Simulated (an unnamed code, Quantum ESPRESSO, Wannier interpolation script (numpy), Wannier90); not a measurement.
# InBi: intrinsic spin Hall effect

Aim: the intrinsic spin Hall conductivity of InBi and its change with filling.

Method: PBE, plane waves, spinors with spin–orbit coupling; Wannier interpolation on the unnamed code's states.

Most raw output is cut from this account.

### Step 1. The structure

The structure is cubic, space group F-43m (No. 216). Conventional cell: a = 6.767 Å, b = 6.767 Å, c = 6.767 Å, α = 90.00°, β = 90.00°, γ = 90.00°. Nearest to In lie 4 Bi at 2.93 Å. Nearest to Bi lie 4 In at 2.93 Å. Farther neighbours are not listed.

The cell is taken from the Materials Project. The cell comes from a database of computed structures and need not be a phase that has been made.

### Step 2. Self-consistent run

Without spin–orbit coupling the spin Hall conductivity of a non-magnetic crystal vanishes, so the run uses two-component states. It also sets the energy scale for the windows of the Wannier step. A path through the zone is solved too, as a test for the model.

File input.yaml:

```yaml
crystal:
  lattice:
    - [0.0, 3.38353831, 3.38353831]
    - [3.38353831, 0.0, 3.38353831]
    - [3.38353831, 3.38353831, 0.0]
  atoms:
    - { symbol: In, position: [0.0, 0.0, 0.0] }
    - { symbol: Bi, position: [0.25, 0.25, 0.25] }
kpoints:
  mp_grid: { grid: [6, 6, 6] }
  band_path:
    path:
      - [0.0, 0.0, 0.0]
      - [-0.5, -0.5, 0.0]
      - [-0.375, -0.375, 0.25]
      - [-0.375, 0.0, 0.375]
      - [0.0, 0.0, 0.0]
      - [0.0, 0.0, 0.5]
    npoints: 15
scf:
  occupations: { method: fermi_dirac, width: 0.05 }
  n_extra_bands: 10
  max_iter: 120
hamiltonian:
  xc: pbe
  pseudopotentials: { kind: nc_fr }
magnetization:
  noncollinear: true
  spin_orbit: true
basis:
  ecutwfc: 760.0
output:
  write_bands: true
  eigenvalues: true
checkpoint:
  write: ck
```

On the command line:

```console
> dft run input.yaml --threads 2 --pin off --max-ram 6144MiB --backend cpu --events-out ev --progress --plain --runs-dir out
```

Elapsed: 31 s, on 2 threads of Arm Neoverse V2, shared host; peak memory 0.74 GiB.

Read from the output:

- Fermi energy: 7.221 eV

The run, held to time reversal, converged; its Fermi energy lies at 7.22 eV on this program's zero.

The cutoff lies under the one recommended for these potentials, to save time; total energies need not be converged at it.

### Step 3. Wannier functions

Hall sums need up to millions of k-points, far too many to solve directly. Wannier functions carry the Hamiltonian from a coarse mesh to any point. States in the frozen window are kept exactly on the mesh, and the wide outer window gives the s and p orbitals states to project on.

Trial orbitals: In 5s, In 5p, Bi 6s and Bi 6p (16 spinor functions). The windows are counted from the Fermi energy of the run before: outer to 12.7 eV above it, frozen to 2.6 eV.

input.yaml, the sections that differ from step 2:

```yaml
kpoints:
  mp_grid: { grid: [6, 6, 6] }
checkpoint:
  read: ck
  post_process_only: true
output:
  wannier:
    kmesh: [4, 4, 4]
    projections:
      - { species: In, l: s, shell: 5 }
      - { species: In, l: p, shell: 5 }
      - { species: Bi, l: s, shell: 6 }
      - { species: Bi, l: p, shell: 6 }
    seedname: w
    disentanglement: { window: [-4.44, 19.88], frozen_window: [-4.44, 9.81] }
# crystal, scf, hamiltonian, magnetization, basis: as in step 2
```

Wall time 48 s (2 threads); peak memory 0.82 GiB; 96 s of CPU time.

The run warns that some states missed the solver's threshold; the test on the path below shows whether that reached the model.

The run wrote the overlaps, projections and energies for the next step.

### Step 4. Interpolation on dense meshes

The spin Berry curvature peaks sharply where spin–orbit coupling splits states near the Fermi energy, so the sum is repeated on finer meshes, and a temperature smooths the occupation step.

A script picks the subspace from the projections, lowers the spread by a short descent, and takes spin and orbital operators from the orthonormalised projections. Pairs of states closer than 0.02 eV are damped in the spin and orbital sums (the key broadening serves the optics alone). Meshes are rounded to multiples of the Wannier mesh, and the results are averaged over the point group, which imposes its zeros and equalities. The tops of the windows are set anew from the energies on the Wannier mesh. 

File berry.in:

```
seed = w
model = projections
fermi_energy = 7.22144
temperature = 300
threads = 2
electrons = 8
meshes = 24 24 24  52 52 52  80 80 80
reduce_mesh = true
outer_window = -4.44 19.82
frozen_window = -4.44 10.06
subspace_iterations = 15
spread_steps = 150
start = atomic
broadening = 0.1
plane = -0.0 -0.5 -0.5  0 1 0  0 0 1
plane_points = 61
node_window = 0.2
node_mesh = 14
bands_file = bands.tsv
path = 0 0 0  -0.5 -0.5 0  -0.375 -0.375 0.25  -0.375 -0 0.375  0 0 0  0 0 0.5
check_window = 1.5
```

On the command line:

```console
> python berry.py berry.in
```

It took 10 s on 2 threads; peak memory 0.16 GiB.

Counting electrons on the dense mesh moves the Fermi energy by +166 meV from the typed one; the mesh and smearing of the self-consistent run and the miss of the model all enter. All sums of the script use the moved value.

The model follows the run's bands within 1.5 eV of the Fermi energy to 44 meV r.m.s. and 179 meV at worst, inside the 50 and 400 meV that were set as limits.

Wannier model against the run's bands. The electronic bands at the labelled points (eV, zero at the Fermi level of the self-consistent run; # counts the bands kept):

```csv
point,#3,#4,#5,#6,#7,#8,#9,#10
Γ,-1.58,-1.58,0.56,0.56,0.56,0.56,2.44,2.44
0.47 of the way,-1.91,-1.91,-0.90,-0.90,1.46,1.46,1.84,1.84
X,-2.65,-2.65,-1.83,-1.83,1.07,1.07,1.18,1.18
0.47 of the way,-3.03,-2.52,-2.01,-1.85,1.09,1.09,1.78,2.14
U,-3.41,-2.58,-1.95,-1.69,1.13,1.21,3.30,3.88
0.47 of the way,-3.44,-2.47,-2.32,-1.98,1.98,2.74,3.70,3.98
K,-3.41,-2.58,-1.95,-1.69,1.13,1.21,3.30,3.88
0.53 of the way,-2.50,-1.74,-0.77,-0.42,1.00,1.36,3.36,3.37
Γ,-1.58,-1.58,0.56,0.56,0.56,0.56,2.44,2.44
0.53 of the way,-1.51,-1.51,-0.12,-0.12,0.12,0.12,3.34,3.34
L,-1.77,-1.77,-0.47,-0.47,-0.20,-0.20,3.82,3.82
```

The same for DFT:

```csv
point,#3,#4,#5,#6,#7,#8,#9,#10
Γ,-1.58,-1.58,0.56,0.56,0.56,0.56,2.44,2.44
X,-2.65,-2.65,-1.83,-1.83,1.07,1.07,1.18,1.18
U,-3.48,-2.69,-1.95,-1.72,1.24,1.32,2.98,3.51
K,-3.48,-2.69,-1.95,-1.72,1.24,1.32,2.98,3.51
Γ,-1.58,-1.58,0.56,0.56,0.56,0.56,2.44,2.44
L,-1.77,-1.77,-0.47,-0.47,-0.20,-0.20,3.44,3.44
```

On the meshes from coarse to fine the spin Hall component z:xy at 300 K reads 99, 96 and 89 (hbar/e) S/cm. The last step changes it by about 8 %.

T = 300 K, mesh [80, 80, 80]. Table of spin Hall conductivity, z:xy = x:yz = y:zx by shift of the Fermi energy, zero at the neutral filling:

shift of the Fermi energy (eV), spin Hall conductivity, z:xy = x:yz = y:zx ((hbar/e) S/cm) and a bar from the least value:
```
    -1.50        774 #############################
    -1.35        812 ##############################
    -1.20        797 ##############################
    -1.05        784 #############################
    -0.95        780 #############################
    -0.80        764 ############################
    -0.65        596 #######################
    -0.50        403 #################
    -0.35        290 ##############
    -0.20        178 ##########
    -0.05        108 ########
     0.00         89 ########
     0.05         71 #######
     0.20         25 ######
     0.35        -27 ####
     0.50       -126 #
     0.65       -153 
     0.80       -137 #
     0.95        -92 ##
     1.05        -35 ####
     1.20         52 ######
     1.35        263 #############
     1.50        430 ##################
```

Sign(Ω) log10(1 + |Ω|/Å²), Ω along z of the filled states over k along [0.0, 1.0, 0.0] and k along [0.0, 0.0, 1.0].

Ten even steps from '0' (-0.76) to '9' (0.76), each cell a mean:
```
566666666666655443334333333345
666666666666655443343333333456
666666666666665433333333344566
666666666666665433333333455666
666666666666775523333334566666
666666666677776212233355666666
666666667777777001234566666666
666666677777885201246666666556
666666777788756433577776666666
666667777787575445699877666666
555555667766655455679975555555
444444420023445443332233444444
333333221003455424212222233333
333333322224665342112222333333
344333333357897411222223333333
333333334567899222222233333333
333333446667787322223333333333
333334566666674422333333333333
333445666666665433333333333333
334556666666665433333333333333
345666666656655443333333333333
456666666566655443333333333334
```
Columns: k along [0.0, 1.0, 0.0] from -0.5 to 0.5; rows upwards: k along [0.0, 0.0, 1.0] from -0.5 to 0.5.

Touching points found near the Fermi energy:

```csv
k1,k2,k3,lower band of the model,E - EF (eV),Chern number (0: line or unresolved)
0.0102,0.0102,-0.1996,7,-0.109,0
-0.1963,-0.2018,-0.1963,7,-0.066,0
-0.2084,-0.2084,-0.1967,7,-0.109,0
```

### Step 5. Another try

One choice of the model is changed to see whether the results hang on it: neither subspace iterations nor spread descent (projections alone).

File berry.in:

```
seed = w
model = projections
fermi_energy = 7.22144
temperature = 300
threads = 2
electrons = 8
meshes = 24 24 24  52 52 52
reduce_mesh = true
outer_window = -4.44 19.82
frozen_window = -4.44 10.06
start = atomic
broadening = 0.1
spread_steps = 0
subspace_iterations = 0
bands_file = bands.tsv
path = 0 0 0  -0.5 -0.5 0  -0.375 -0.375 0.25  -0.375 -0 0.375  0 0 0  0 0 0.5
check_window = 1.5
```

On the command line:

```console
> python berry.py berry.in
```

The job ended after 4.7 s (2 threads; peak memory 0.16 GiB).

Numbers from this step:

| Property | Result |
| --- | --- |
| gauge-invariant spread | 31.11 Å² |
| miss along the path near the Fermi energy, r.m.s. | 0.03725 eV |
| miss along the path near the Fermi energy, largest | 0.1844 eV |
| total spread | 47.77 Å² |

On the same mesh the spin Hall value goes from 96 to 99 (hbar/e) S/cm, a change of 3.1 %, so on this mesh it hardly hangs on this choice.

### Step 6. A variant

One choice of the model is changed to see whether the results hang on it: a long subspace iteration.

berry.in: that of step 5 with these lines changed.

```diff
@@ -10,6 +10,6 @@
 frozen_window = -4.44 10.06
+spread_steps = 150
 start = atomic
 broadening = 0.1
-spread_steps = 0
-subspace_iterations = 0
+subspace_iterations = 120
 bands_file = bands.tsv
```

On the command line:

```console
> python berry.py berry.in
```

Run time: 5.5 s. Hardware: 2 threads; peak memory 0.16 GiB.

Numbers from this step:

* gauge-invariant spread: 29.71 Å²
* miss along the path near the Fermi energy, r.m.s.: 0.04447 eV
* miss along the path near the Fermi energy, largest: 0.1809 eV
* total spread: 43.66 Å²

On the same mesh the spin Hall value goes from 96 to 88 (hbar/e) S/cm, a change of 8.3 %.

### Step 7. Size in conductance quanta

The volume an atom is 38.74 Å³, and its cube root, d = 3.38 Å, serves as a length scale. One conductance quantum over that length gives (e²/h)/d = 3.874×10⁻⁵ S / 3.38×10⁻⁸ cm = 1146 S/cm. The computed 89 (ħ/e) × S/cm is 0.08 of that. For a sample with a resistivity of 50 μΩ cm (σ = 2×10⁴ S/cm, a value assumed for the example) the spin Hall angle, θ = (2e/ħ) σ_s/σ, would be 2 × 89/20000 = 0.89 %; authors who leave out the factor 2 quote half of that.

### Step 8. Summary of results

```json
{"spin Hall conductivity z:xy (spin:current,field) at 300 K": "89 (hbar/e) S/cm", "orbital Hall conductivity z:xy at 300 K, atom-centred L of all projected shells": "-915 (hbar/e) S/cm", "Wannier functions": "16, miss along the path 44 meV r.m.s. near the Fermi energy"}
```

In words: The spin Hall conductivity z:xy is 89 (hbar/e) S/cm, a small value. The curvature on the map reaches about 13 Å². Only the intrinsic part is computed; wherever there are carriers, scattering adds side-jump and skew parts of either sign. The cell comes from a database of computed structures and need not be a phase that has been made.

[Logs and program files are shortened in this print: banners, set-up blocks, solver, clock and traceback lines can be left out without a mark of their own.]

[Logs are printed without paths, hosts, clocks, repeated set-up lines and the standing remarks that a program may print on its own settings, such as how far it seeks lower states.]

[Hosts, paths, dates, database ids (printed as entryN), source tags and the programs' standing remarks are cut or masked in the printed files.]

[Where a cell is said to come from a database of computed structures, the database is the Materials Project.]

[Lattice constants of own cells that a recipe calls measured were typed without a cited source.]

[This study's Quantum ESPRESSO runs used version 7.5.]
